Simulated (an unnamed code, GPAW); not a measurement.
# AgAs3 (model structure): what the settings do to the optical spectrum, part 2 of 2

Settings are changed, step by step, from a base run on AgAs3 (model structure). The cell was made here by substitution or stacking, whether or not such a phase is known. It was built so: All Au replaced by Ag and Sb replaced by As in the Im-3m structure of Sb3Au. The cell is first relaxed with the unnamed code.

GPAW 26.7.0; DFT, LDA, plane-wave PAW (GPAW data sets), scalar-relativistic, RPA, optical limit.

So far. Step 3 (Ground state): There are states at the Fermi level within the smearing, so the occupations stay smeared and the carriers get a Drude term.

### Step 7. Broadening, 0.5 eV

Only the lines' width or shape changes, not the transitions.

The input, df.py:

```python
from gpaw.response.df import DielectricFunction

df = DielectricFunction('full.gpw', frequencies={'type': 'nonlinear', 'domega0': 0.03, 'omega2': 8},
                        ecut=50,
                        eta=0.5,
                        nbands=52,
                        rate=0.2,
                        txt='df.txt')
for direction in ['x']:
    df.get_dielectric_function(xc='RPA', direction=direction, filename=f'df_{direction}.csv')
```

The run is started by

```sh
> OMP_NUM_THREADS=1 python df.py
```

Numbers of over 12 decimals in the logs are rounded to 6 here.

Output:

```text
Using integrator: PointIntegrator
NonLinearFrequencyDescriptor(from 0.000 to 89.005 eV, 530 points)
Nonperiodic BCs:  [False False False]
Using integrator: PointIntegrator
NonLinearFrequencyDescriptor(from 0.000 to 89.005 eV, 530 points)
Nonperiodic BCs:  [False False False]
Using integrator: PointIntegrator

Calculating chi0 body with:
    Ground state adapter containing:
    Number of spins: 1
    Number of kpoints: 1728
    Number of irreducible kpoints: 72
    Number of completely occupied states: 12
    Number of partially occupied states: 18

[...]
Integral kind: spectral function wings

Calculating drude chi0 with:
    Number of frequency points:530
    Plasma frequency decay rate: 0.2 eV

    Ground state adapter containing:
    Number of spins: 1
    Number of kpoints: 1728
    Number of irreducible kpoints: 72
    Number of completely occupied states: 12
    Number of partially occupied states: 18

Symmetries of q_c:
    Direct symmetries (Uq -> q): 48
    Indirect symmetries (TUq -> q): 0
In total 48 allowed symmetries.

72 groups of equivalent kpoints. 95.833333% reduction.

Integral kind: intraband
Plasma frequency:
[[9.77-0.j 0.  -0.j 0.  +0.j]
 [0.  +0.j 9.77-0.j 0.  +0.j]
 [0.  +0.j 0.  -0.j 9.77-0.j]]
```

The Im ε has structure finer than the step of the table below, so its rows give means over 1 eV, whole bins alone (the curve runs from 0.619 to 25.0 eV). Peaks (eV: height): base run 1.3: 58.5, 1.5: 54.2.

The runs together. Im ε against photon energy; means over each step:

```
photon energy (eV)  base run  broadening, 0.5 eV
                 2      19.6                23.5
                 3      8.28                9.80
                 4      5.16                6.22
                 5      3.96                4.37
                 6      3.59                3.78
                 7      3.38                3.28
                 8      2.58                2.72
                 9      2.42                2.35
                10      1.86                1.91
                11      1.50                1.59
                12      1.44                1.44
                13      1.31                1.26
                14     0.864               0.959
                15     0.723               0.772
                16     0.559               0.625
                17     0.490               0.533
                18     0.428               0.465
                19     0.373               0.414
                20     0.377               0.385
                21     0.315               0.337
                22     0.267               0.294
                23     0.247               0.265
                24     0.226               0.244
```

The centre of weight of the strongest loss peak stays at 20.3 eV.

### Step 8. Local-field cutoff, 20 eV

The size of the dielectric matrix is changed.

Changes to df.py since step 7:

```diff
@@ -3,4 +3,4 @@
 df = DielectricFunction('full.gpw', frequencies={'type': 'nonlinear', 'domega0': 0.03, 'omega2': 8},
-                        ecut=50,
-                        eta=0.5,
+                        ecut=20,
+                        eta=0.05,
                         nbands=52,
```

The run is started by

```sh
> OMP_NUM_THREADS=1 python df.py
```

Output:

```text
Using integrator: PointIntegrator
NonLinearFrequencyDescriptor(from 0.000 to 89.005 eV, 530 points)
Nonperiodic BCs:  [False False False]
Using integrator: PointIntegrator
NonLinearFrequencyDescriptor(from 0.000 to 89.005 eV, 530 points)
Nonperiodic BCs:  [False False False]
Using integrator: PointIntegrator

Calculating chi0 body with:
    Ground state adapter containing:
    Number of spins: 1
    Number of kpoints: 1728
    Number of irreducible kpoints: 72
    Number of completely occupied states: 12
    Number of partially occupied states: 18

[...]
Integral kind: spectral function wings

Calculating drude chi0 with:
    Number of frequency points:530
    Plasma frequency decay rate: 0.2 eV

    Ground state adapter containing:
    Number of spins: 1
    Number of kpoints: 1728
    Number of irreducible kpoints: 72
    Number of completely occupied states: 12
    Number of partially occupied states: 18

Symmetries of q_c:
    Direct symmetries (Uq -> q): 48
    Indirect symmetries (TUq -> q): 0
In total 48 allowed symmetries.

72 groups of equivalent kpoints. 95.833333% reduction.

Integral kind: intraband
Plasma frequency:
[[9.77-0.j 0.  -0.j 0.  +0.j]
 [0.  +0.j 9.77-0.j 0.  +0.j]
 [0.  +0.j 0.  -0.j 9.77-0.j]]
```

Read-outs, printed or worked out from the files:

| Quantity | Value |
| --- | --- |
| centre of weight of the strongest loss peak in the window | 20.83 eV |

The local-field cutoff is low, so local fields may not be converged.

The Im ε has structure finer than the step of the table below, so its rows give means over 1 eV, whole bins alone (the curve runs from 0.619 to 25.0 eV). Peaks (eV: height): base run 1.3: 58.5, 1.5: 54.2; local-field cutoff, 20 eV 1.3: 58.7, 1.5: 54.4.

The runs together. Im ε against photon energy; means over each step:

```
photon energy (eV)  base run  local-field cutoff, 20 eV
                 2      19.6                       19.5
                 3      8.28                       8.26
                 4      5.16                       5.09
                 5      3.96                       3.97
                 6      3.59                       3.86
                 7      3.38                       3.88
                 8      2.58                       3.06
                 9      2.42                       2.83
                10      1.86                       2.12
                11      1.50                       1.82
                12      1.44                       1.75
                13      1.31                       1.35
                14     0.864                      0.849
                15     0.723                      0.690
                16     0.559                      0.534
                17     0.490                      0.473
                18     0.428                      0.417
                19     0.373                      0.363
                20     0.377                      0.308
                21     0.315                      0.250
                22     0.267                      0.223
                23     0.247                      0.201
                24     0.226                      0.187
```

The centre of weight of the strongest loss peak goes from 20.3 to 20.8 eV.

### Step 9. Results

- centre of weight of the strongest loss peak in the window, first axis: 20.3 eV

The centre of weight of the loss peak moves most in “local-field cutoff, 20 eV” (+3 %). It changes by under 1 % in “broadening, 0.5 eV”. The carriers' damping of 0.2 eV is typed, not computed; it shapes the response at the lowest energies. In this version of GPAW the matrix elements of the optical limit are incomplete, which can lower ε − 1 by up to a tenth where first-row anions or d states rule, and shift it by more in d metals. GPAW's carrier term has the form −ωp²/(ω + i·rate)², which damps like twice the rate and fails at low energy, so the curves leave the lowest energies out. In the base run the sum runs over mesh points 0.14 Å⁻¹ apart with no interpolation, so peaks are partly noise of the mesh, and the Drude plasma energy, a sum over the Fermi surface, isn't converged.

[Machine, clock and banner lines and Python warnings are left out of the logs.]

[Logs are printed without paths, hosts, clocks, repeated set-up lines and the standing remarks that a program may print on its own settings, such as how far it seeks lower states.]

[Hosts, paths, dates, database ids (printed as entryN), source tags and the programs' standing remarks are cut or masked in the printed files.]
